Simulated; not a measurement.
SbP sheet (P3m1):

```
CELL_PARAMETERS angstrom
3.73642 0.00000 0.00000
1.86821 3.23584 0.00000
0.00000 0.00000 26.46789
ATOMIC_POSITIONS crystal
Sb 0.66667 0.66667 0.35563
P 0.00000 0.00000 0.30148
```

Q: How large are the leading components of χ(2) far below the gap, by density functional theory with PBE, without spin-orbit coupling?

A: By program:

```csv
component,"unnamed code, PBE, with local fields (nm·pm/V)"
xxy,70.6
xxz,3.6
yyy,70.6
yyz,3.6
zzz,0.4
```

Sizes are given without sign. The space group P3m1 has no centre of inversion. A semilocal gap that is too small makes χ(2) too large.

Note: cells built here by substitution need not match a known phase.

Wall times of the underlying runs (PBE, SbP, 2 atoms, k-mesh 8×8×1, cutoff 420 eV), all on 4 threads of AMD EPYC 9R45 (Zen 5), shared host:

| run | wall time |
| --- | --- |
| cell relaxation | 3.9 s |
| SCF and bands | 1.9 s |
| dielectric response | 89 s |

[Logs are printed without paths, hosts, clocks, repeated set-up lines and the standing remarks that a program may print on its own settings, such as how far it seeks lower states.]
